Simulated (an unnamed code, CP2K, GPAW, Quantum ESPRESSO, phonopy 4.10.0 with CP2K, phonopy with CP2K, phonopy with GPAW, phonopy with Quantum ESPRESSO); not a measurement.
# InAs (Fm-3m): frozen phonons in the unit cell, part 3 of 3

Aim: the zone-centre modes of InAs (Fm-3m) from the forces on displaced atoms, in more than one program.

Quantum ESPRESSO 7.5; DFT LDA, scalar-relativistic, plane waves, PseudoDojo norm-conserving pseudopotentials (first level; the others are named where they enter).

So far, highest optical zone-centre mode (no LO-TO term) (cm⁻¹): step 5 (from forces to phonons, Quantum ESPRESSO LDA (own cell)) 127; step 7 (force constants by phonopy, CP2K LDA DZVP-MOLOPT-SR-GTH) 130; step 10 (from forces to phonons, GPAW LDA szp(dzp)) 136.

### 13. From forces to phonons, CP2K GFN1-xTB

Level of this step: GFN1-xTB tight binding, periodic (phonopy 4.10.0 with CP2K).

File phonons.py:

```python
import numpy as np
import phonopy

ph = phonopy.load('phonopy_disp.yaml', produce_fc=False, is_nac=False)
f = np.load('forces.npy')
ph.forces = f - f.mean(axis=1, keepdims=True)
ph.produce_force_constants()
ph.symmetrize_force_constants()
ph.run_qpoints([[0, 0, 0]])
print('THz', np.round(ph.qpoints.frequencies[0], 3))
ph.set_irreps([0, 0, 0], degeneracy_tolerance=0.05)
ph.show_irreps()
```

Started as:

```
> python phonons.py
```

Output:

```text
THz [0.    0.    0.    4.877 4.877 4.877]

-------------------------------
  Irreducible representations
-------------------------------
q-point: [0. 0. 0.]
Point group: m-3m
Point group at q-point: m-3m

Original rotation matrices:

     1         2         3         4         5         6
 --------  --------  --------  --------  --------  --------
  1  0  0  -1  0  0   1  1  1  -1 -1 -1   0  1  0   0 -1  0
  0  1  0   0 -1  0   0  0 -1   0  0  1   1  0  0  -1  0  0
  0  0  1   0  0 -1  -1  0  0   1  0  0  -1 -1 -1   1  1  1

     7         8         9        10        11        12
 --------  --------  --------  --------  --------  --------
[...]
13        14        15        16        17        18
 --------  --------  --------  --------  --------  --------
[...]
37        38        39        40        41        42
[...]
43        44        45        46        47        48
[...]
Transformation matrix:

-0.500  0.000 -0.500
 0.000  0.500  0.500
 0.500  0.500  0.000

Rotation matrices after transformation matrix:

[...]
C4        S4       C4^2       sgh       C2        sgd
[...]
C4^2       sgh       C2        sgd       C3        S6
[...]
C2        sgd       C3        S6        C4        S4
[...]
C3        S6        C2        sgd       C3        S6
[...]
C4        S4        C3        S6        C4        S4
[...]
C3        S6        C2        sgd       C3        S6
 --------  --------  --------  --------  --------  --------
[...]
C2        sgd       C3        S6        C4        S4
 --------  --------  --------  --------  --------  --------
[...]
0  0 -1   0  0  1   0  0 -1   0  0  1   0  0 -1   0  0  1
  0 -1  0   0  1  0  -1  0  0   1  0  0   0  1  0   0 -1  0

Character table:

  1 (   0.000): T1u
    ( 3,   0.0) ( 3, 180.0) ( 1,   0.0) ( 1, 180.0) ( 1, 180.0) ( 1,   0.0)
    ( 1,   0.0) ( 1, 180.0) ( 1, 180.0) ( 1,   0.0) ( 1, 180.0) ( 1,   0.0)
    ( 1, 180.0) ( 1,   0.0) ( 1, 180.0) ( 1,   0.0) ( 0,   0.0) ( 0,   0.0)
[...]
4 (   4.877): T1u
[...]
( 0,   0.0) ( 0,   0.0) ( 1, 180.0) ( 1,   0.0) ( 0,   0.0) ( 0,   0.0)
    ( 1, 180.0) ( 1,   0.0) ( 0,   0.0) ( 0,   0.0) ( 1,   0.0) ( 1, 180.0)
```

Worked out from the results:

- highest optical zone-centre mode (no LO-TO term): 162.7 cm⁻¹
- lowest optical zone-centre mode: 162.7 cm⁻¹

No LO-TO term; unit eigenvectors of the mass-weighted matrix. Modes at Γ, with each element's share of the kinetic energy:

```
mode  frequency (cm⁻¹)  symmetry  In %  As %
   1               0.0       T1u    61    39
   2               0.0       T1u    61    39
   3               0.0       T1u    61    39
   4             162.7       T1u    39    61
   5             162.7       T1u    39    61
   6             162.7       T1u    39    61
```

The highest optical mode goes from 127 cm⁻¹ in the first level to 163 cm⁻¹ in the same cell, which was relaxed with LDA and not with GFN1-xTB.

### 14. The two compared: Quantum ESPRESSO LDA PseudoDojo 68 (own cell) and CP2K GFN1-xTB

Worked out from the results:

| Property | Result |
| --- | --- |
| root-mean-square difference | 35.93 cm⁻¹ |
| largest difference | 35.93 cm⁻¹ |

Optical modes, paired by symmetry label. Frequencies side by side, by row:

```
q (reciprocal lattice)  mode  Quantum ESPRESSO LDA PseudoDojo 68 (own cell) (cm⁻¹)  CP2K GFN1-xTB (cm⁻¹)
                 0 0 0     4                                                 126.7                 162.7
                 0 0 0     5                                                 126.7                 162.7
                 0 0 0     6                                                 126.7                 162.7
```

The largest difference on the solved modes is 35.9 cm⁻¹, 28 % of the first level's highest frequency, on a mode that goes from 127 to 163 cm⁻¹.

### 15. The ladder

Results are set side by side.

Optical modes at the zone centre, no LO-TO term. Levels:

```
                                        level  volume (Å³/atom)  highest (cm⁻¹)  median (cm⁻¹)  lowest optical (cm⁻¹)  imaginary modes
Quantum ESPRESSO LDA PseudoDojo 68 (own cell)             21.96           126.7          126.7                  126.7                0
              CP2K LDA DZVP-MOLOPT-SR-GTH 800             21.96           130.4          130.4                  130.4                0
                            GPAW LDA szp(dzp)             21.96           135.8          135.8                  135.8                0
                                CP2K GFN1-xTB             21.96           162.7          162.7                  162.7                0
```

The highest mode spans 126.7 to 162.7 cm⁻¹ over the rows.

### 16. Outcome

```
space group after relaxation                                                   : Fm-3m
highest and lowest optical mode, Quantum ESPRESSO LDA PseudoDojo 68 (own cell) : 127 and 127 cm⁻¹
highest and lowest optical mode, CP2K LDA DZVP-MOLOPT-SR-GTH 800               : 130 and 130 cm⁻¹
highest and lowest optical mode, GPAW LDA szp(dzp)                             : 136 and 136 cm⁻¹
highest and lowest optical mode, CP2K GFN1-xTB                                 : 163 and 163 cm⁻¹
highest optical zone-centre mode (no LO-TO term) (first level)                 : 126.7 cm⁻¹
```

What this shows: With Quantum ESPRESSO LDA the optical modes of InAs at the zone centre lie at 127 cm⁻¹, so it is stable at Γ. In the first level's cell, CP2K LDA DZVP-MOLOPT-SR-GTH 800 misses Quantum ESPRESSO LDA PseudoDojo 68 by 2.9 %, and CP2K GFN1-xTB, the farthest, misses it by 28 % of its highest frequency (root mean square). Of the further levels CP2K LDA DZVP-MOLOPT-SR-GTH 800 and GPAW LDA szp(dzp) stand closest, 4.3 % apart by the same measure. The levels ran on unlike k meshes (12×12×12 and 14×14×14), which enters the differences in a metal. No row of the table has an imaginary mode at the zone centre; other wavevectors were not solved. Fitted and semiempirical models are trusted only near the systems that they were fitted to. These are harmonic frequencies at zero temperature: anharmonic shifts and linewidths and thermal expansion are left out. The functional closes or nearly closes the gap here, so the crystal was run with smearing as for a metal, whatever it is in nature. The unnamed code's run uses PAW files made for PBE under another functional. The structure comes from a database and need not be the phase that is stable at ambient conditions. The electrons are smeared by 0.0999611 and 0.1 eV in the forces, which acts like an electron temperature; in a metal or semimetal, modes can move by several per cent with it and with the k mesh.

Wall times in the study that this comes from, which may hold more runs than are used here (InAs, 2 atoms), on shared hosts:

| program | run | level | k-mesh | cutoff | basis | supercell | hardware | wall time |
| --- | --- | --- | --- | --- | --- | --- | --- | --- |
| unnamed code | SCF | LDA | 6×6×6 | 420 eV | – | – | 4 threads of Arm Neoverse V2 | 0.44 s |

[Host names and launcher messages were left out of these logs when they were recorded.]

[Logs are printed without paths, hosts, clocks, repeated set-up lines and the standing remarks that a program may print on its own settings, such as how far it seeks lower states.]

[Hosts, paths, dates, database ids (printed as entryN), source tags and the programs' standing remarks are cut or masked in the printed files.]
